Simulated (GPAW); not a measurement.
# CuI (Marshite): second-harmonic generation and kin

Aim: the second-order susceptibility of CuI (Marshite), which has no centre of inversion. The cell comes from an older database entry, whose edges can differ from later determinations, mostly by under a per cent.

Method: DFT, LDA, plane-wave PAW (GPAW data sets), scalar-relativistic, independent-particle second-harmonic generation, in GPAW 26.7.0.

The database entry behind the starting cell differs from later determinations by our own check (about 0.15 % long (mineral sample)), so it need not match the best structure at ambient conditions.

**1. The starting structure**

The structure is cubic, space group F-43m (No. 216). Conventional cell: a = 6.063 Å, b = 6.063 Å, c = 6.063 Å, α = 90.00°, β = 90.00°, γ = 90.00°. Nearest to I lie 4 Cu at 2.63 Å. Nearest to Cu lie 4 I at 2.63 Å. Farther neighbours and most contacts between anions are not listed.

As a file:

```
I Cu
1.0
     0.00000    3.03150    3.03150
     3.03150    0.00000    3.03150
     3.03150    3.03150    0.00000
I Cu
1 1
Direct
  0.00000 0.00000 0.00000
  0.75000 0.75000 0.75000
```

**2. Ground state**

The self-consistent density comes first; it also tells whether there is a gap, which decides the occupations and the need for a Drude term.

This step: DFT, LDA, plane-wave PAW (GPAW data sets), scalar-relativistic, ground state (GPAW 26.7.0).

Input file gs.py:

```python
from ase import Atoms
from ase.dft.bandgap import bandgap
from gpaw import GPAW, PW, FermiDirac

atoms = Atoms(['I', 'Cu'],
              cell=[[0.000000000000, 3.031500000000, 3.031500000000],
                    [3.031500000000, 0.000000000000, 3.031500000000],
                    [3.031500000000, 3.031500000000, 0.000000000000]],
              scaled_positions=[[0.000000000000, 0.000000000000, 0.000000000000],
                                [0.750000000000, 0.750000000000, 0.750000000000]],
              pbc=[True, True, True])
atoms.calc = GPAW(mode=PW(450), xc='LDA', kpts={'size': (6, 6, 6), 'gamma': True},
                  occupations=FermiDirac(0.05), maxiter=150, txt='gs.txt')
print('energy (eV)', atoms.get_potential_energy())
print('Fermi level (eV)', atoms.calc.get_fermi_level())
print('valence electrons', atoms.calc.get_number_of_electrons())
print('gap (eV)', bandgap(atoms.calc, output=None)[0])
print('direct gap (eV)', bandgap(atoms.calc, direct=True, output=None)[0])
atoms.calc.write('gs.gpw')
```

Started as:

```
$ OMP_NUM_THREADS=1 python gs.py
```

Numbers of over 12 decimals in the logs are rounded to 6 here.

The program printed:

```text
__  _  _
 | _ |_)|_||  |
 |__||  | ||/\| - 26.7.0

Versions:
  Python: 3.12.14
  ASE:    3.29.0
  Numpy:  2.5.5
  Scipy:  1.18.1
  Libxc:  7.0.0

Input parameters:
  mode=PW(ecut=450.000000),
  kpts=MonkhorstPack(size=(6, 6, 6), gamma=True),
  maxiter=150,
  occupations=Occupations(name='fermi-dirac', width=0.05, fixmagmom=False),
  xc=XC(name='LDA')

Diagonalizing LCAO Hamiltonian
Converting LCAO to pw mode

[...]
|          1 |         0.452 |     2.000 |
|          2 |         0.452 |     2.000 |
[...]
|         11 |         8.973 |     0.000 |
|         12 |         8.973 |     0.000 |

Gap: 0.954 eV
Transition (v -> c):
  (s=0, k=0, n=8, [0.00, 0.00, 0.00]) -> (s=0, k=0, n=9, [0.00, 0.00, 0.00])
No difference between direct/indirect transitions

--- standard output ---
energy (eV) -6.772137
Fermi level (eV) 4.597252
valence electrons 18.0
gap (eV) 0.954433
direct gap (eV) 0.954433
[key lines of the parts left out:]
Converged in 9 steps
Free energy:      -6.772138
dipole moment: (-27.689732, -27.689732, -27.689732)  # |e|*Ang
```

It took 6 s on 1 thread of Arm Neoverse V1, shared host; peak memory 0.13 GiB.

This step gave:

```
energy                 : -6.772 eV
Fermi energy           : 4.597 eV
gap on the k-mesh      : 0.9544 eV
direct gap on the mesh : 0.9544 eV
electrons              : 18
```

There is a gap, 0.95 eV on this mesh (points off the mesh can give less).

**3. Momentum matrix elements**

First the matrix elements, on the mesh without point-group folding.

This step: DFT, LDA, plane-wave PAW (GPAW data sets), scalar-relativistic, bands at fixed density, momentum matrix elements (GPAW 26.7.0).

Input file nlo.py:

```python
from ase.dft.bandgap import bandgap
from gpaw import GPAW, FermiDirac
from gpaw.nlopt.matrixel import make_nlodata

calc = GPAW('gs.gpw').fixed_density(kpts={'size': (8, 8, 8), 'gamma': False}, nbands=25, convergence={'bands': 19},
                                    occupations=FermiDirac(0.001), symmetry={'point_group': False, 'time_reversal': True}, txt='nlo.txt')
print('gap (eV)', bandgap(calc, output=None)[0])
print('direct gap (eV)', bandgap(calc, direct=True, output=None)[0])
print('top band over the Fermi level (eV)', min(calc.get_eigenvalues(kpt=k)[18] for k in range(len(calc.get_ibz_k_points()))) - calc.get_fermi_level())
calc.write('nlo.gpw', mode='all')
make_nlodata('nlo.gpw', ni=0, nf=19).write('mml.npz')
```

Started as:

```
$ OMP_NUM_THREADS=1 python nlo.py
```

The program printed:

```text
Diagonalizing LCAO Hamiltonian
Converting LCAO to pw mode
convergence criteria:
- Maximum integral of absolute [eigenst]ate change: 4e-08 eV^2 / valence electron
maximum number of iterations: 150

SCF iterations
|iter     |      energy | eigst |  dens |
|iter:   1||             | +2.05 |       |
|iter:   2||             | +0.52 |       |
|iter:   3||             | -0.93 |       |
|iter:   4||             | -2.65 |       |
|iter:   5||             | -4.00 |       |
|iter:   6||             | -5.67 |       |
|iter:   7||             | -6.99 |       |
[...]
Python: 3.12.14
  ASE:    3.29.0
  Numpy:  2.5.5
  Scipy:  1.18.1
  Libxc:  7.0.0

Input parameters:
  mode=PW(ecut=450.000000),
  convergence={'bands': 19},
  gpts=array([21, 21, 21]),
  kpts=MonkhorstPack(size=(8, 8, 8), gamma=False),
  maxiter=150,
  nbands=25,
  occupations=Occupations(name='fermi-dirac', width=0.001, fixmagmom=False),
  parallel={},
  symmetry=Symmetry(point_group=False),
  xc=XC(name='LDA')

--- standard output ---
gap (eV) 1.263414
direct gap (eV) 1.263414
top band over the Fermi level (eV) 10.949762
At least 0.01 GB of memory is required on master.
Calculating momentum matrix elements for spin channel 0.
5.558349609375s |----------------------------------------| Time: 2.751s
```

The job ended after 2 min (1 thread; peak memory 0.36 GiB).

Numbers from this step:

* direct gap on the mesh: 1.263 eV

**4. Second-harmonic generation**

The second-order response, which needs sums over three bands.

This step: DFT, LDA, plane-wave PAW (GPAW data sets), scalar-relativistic, independent-particle second-harmonic generation (GPAW 26.7.0).

Input file shg.py:

```python
import numpy as np
from gpaw.mpi import world
from gpaw.nlopt.basic import NLOData
from gpaw.nlopt.shg import get_shg

nlodata = NLOData.load('mml.npz', comm=world)
w = np.linspace(0.05, 6, 121)
for pol in ['xyz']:
    x = get_shg(nlodata, freqs=w, eta=0.1, pol=pol, eshift=0, gauge='lg', out_name=f'shg_{pol}.npy')
    np.savetxt(f'shg_{pol}.txt', np.c_[w, x[1].real * 1e12, x[1].imag * 1e12], fmt='%.5g', header='eV, Re and Im chi(2) in pm/V')
```

Started as:

```
$ OMP_NUM_THREADS=1 python shg.py
```

The program printed:

```text

--- standard output ---
Calculating SHG spectrum (in 1 cores).
Calculation in the lg gauge for element xyz.
At least 25.38 MB of memory is required.
22.188293s |----------------------------------------| Time: 11.217s
```

Elapsed: 12 s, on 1 thread; peak memory 0.1 GiB.

Read-outs, printed or worked out from the files:

- largest chi(2) component at low energy: 39.42 pm/V
- largest chi(2) at a resonance: 205.9 pm/V

Sum at mesh points, not converged in k. |χ(2)(−2ω;ω,ω)|, xyz against pump photon energy:

pump photon energy (eV), |χ(2)(−2ω;ω,ω)|, xyz (pm/V) and a bar:
```
     0.25         42 #######
     0.50         55 ##########
     0.75         56 ##########
     1.00         76 ##############
     1.25         75 ##############
     1.50        137 #########################
     1.75        136 #########################
     2.00        123 #######################
     2.25        152 ############################
     2.50         82 ###############
     2.75         91 #################
     3.00        129 ########################
     3.25        146 ###########################
     3.50        161 ##############################
     3.75        112 #####################
     4.00        130 ########################
     4.25         80 ##############
     4.50         12 #
     4.75         21 ###
     5.00          5 
     5.25         10 #
     5.50         17 ##
     5.75         34 ######
     6.00         35 ######
```

**5. Shift current**

The shift current is the intrinsic part of the bulk photovoltaic effect.

This step: DFT, LDA, plane-wave PAW (GPAW data sets), scalar-relativistic, independent-particle shift current (GPAW 26.7.0).

Input file shift.py:

```python
import numpy as np
from gpaw.mpi import world
from gpaw.nlopt.basic import NLOData
from gpaw.nlopt.shift import get_shift

nlodata = NLOData.load('mml.npz', comm=world)
w = np.linspace(0.0, 8, 121)
for pol in ['xyz']:
    x = get_shift(nlodata, freqs=w, eta=0.2, pol=pol, eshift=0, Etol=0.01, out_name=f'shift_{pol}.npy')
    np.savetxt(f'shift_{pol}.txt', np.c_[w, x[1].real * 1e6], fmt='%.5g', header='eV, sigma in uA/V^2')
```

Started as:

```
$ OMP_NUM_THREADS=1 python shift.py
```

The program printed:

```text

--- standard output ---
Calculating shift current (in 1 cores).
Calculation for element xyz.
At least 25.38 MB of memory is required.
0.952576s |----------------------------------------| Time: 0.427s
```

Run time: 1.1 s. Hardware: 1 thread; peak memory 0.1 GiB.

Read-outs, printed or worked out from the files:

- largest shift conductivity in size: 20.80 uA/V²

Sum at mesh points, not converged in k. Table of shift-current conductivity, xyz by photon energy:

photon energy (eV), shift-current conductivity, xyz (uA/V²) and a bar from the least value:
```
      0.0        0.0 #############################
      0.5       -0.1 #############################
      1.0       -0.5 ############################
      1.5       -1.1 ###########################
      2.0       -2.8 #########################
      2.5       -3.6 ########################
      3.0       -6.6 ###################
      3.5       -6.7 ###################
      4.0        0.7 ##############################
      4.5       -8.3 #################
      5.0       -2.4 #########################
      5.5       -8.9 ################
      6.0      -17.4 ###
      6.5      -18.9 #
      7.0      -19.6 
      7.5      -13.1 ##########
      8.0       -8.2 #################
```

**6. Broadening in the shift current, 0.2 eV**

The broadening is typed; it stands in for lifetimes and for the finite mesh, and it sets peak heights.

shift.py is that of step 5.

Started as:

```
$ OMP_NUM_THREADS=1 python shift.py
```

The program printed:

```text

--- standard output ---
Calculating shift current (in 1 cores).
Calculation for element xyz.
At least 25.38 MB of memory is required.
0.967712s |----------------------------------------| Time: 0.432s
```

It took 1.2 s on 1 thread; peak memory 0.1 GiB.

Sum at mesh points, not converged in k. The shift-current conductivity, xyz by photon energy:

| photon energy (eV) | shift-current conductivity, xyz (uA/V²) |
| --- | --- |
| 0.0 | 0 |
| 0.2 | -0.0492 |
| 0.4 | -0.104 |
| 0.6 | -0.173 |
| 0.8 | -0.275 |
| 1.0 | -0.474 |
| 1.2 | -0.902 |
| 1.4 | -1.04 |
| 1.6 | -1.24 |
| 1.8 | -2.22 |
| 2.0 | -2.78 |
| 2.2 | -2.82 |
| 2.4 | -3.05 |
| 2.6 | -4.67 |
| 2.8 | -6.76 |
| 3.0 | -6.63 |
| 3.2 | -5.40 |
| 3.4 | -6.04 |
| 3.6 | -6.45 |
| 3.8 | -3.78 |
| 4.0 | 0.731 |
| 4.2 | -5.64 |
| 4.4 | -8.82 |
| 4.6 | -7.58 |
| 4.8 | -6.97 |
| 5.0 | -2.37 |
| 5.2 | 3.11 |
| 5.4 | -4.67 |
| 5.6 | -12.9 |
| 5.8 | -18.0 |
| 6.0 | -17.4 |
| 6.2 | -18.4 |
| 6.4 | -18.3 |
| 6.6 | -20.2 |
| 6.8 | -20.2 |
| 7.0 | -19.6 |
| 7.2 | -16.3 |
| 7.4 | -14.5 |
| 7.6 | -11.4 |
| 7.8 | -9.59 |
| 8.0 | -8.24 |

**7. What came out**

```yaml
largest_chi_2_component_at_low_energy_second_harmonic_generation_xyz: 39.4 pm/V
largest_shift_conductivity_in_size_shift_current: 20.8 uA/V²
largest_shift_conductivity_in_size_broadening_in_the_shift_current_0p2_ev: 20.8 uA/V²
```

What this shows: The largest component at low energy is 39.4 pm/V; the highest resonance of the components run reaches 206 pm/V on the program's fine grid, a height that hangs on mesh and broadening. Heights and fine structure depend on the k-mesh and the broadening typed. These are independent-particle sums without local fields or excitons, and a gap that is too small makes χ(2) too large. Spin-orbit coupling is left out although heavy atoms are present. Second-order sums converge slowly in k, and this mesh is coarse, so single components can be off by a large factor.

[Machine, clock and banner lines and Python warnings are left out of the logs.]

[Logs are printed without paths, hosts, clocks, repeated set-up lines and the standing remarks that a program may print on its own settings, such as how far it seeks lower states.]

[Hosts, paths, dates, database ids (printed as entryN), source tags and the programs' standing remarks are cut or masked in the printed files.]
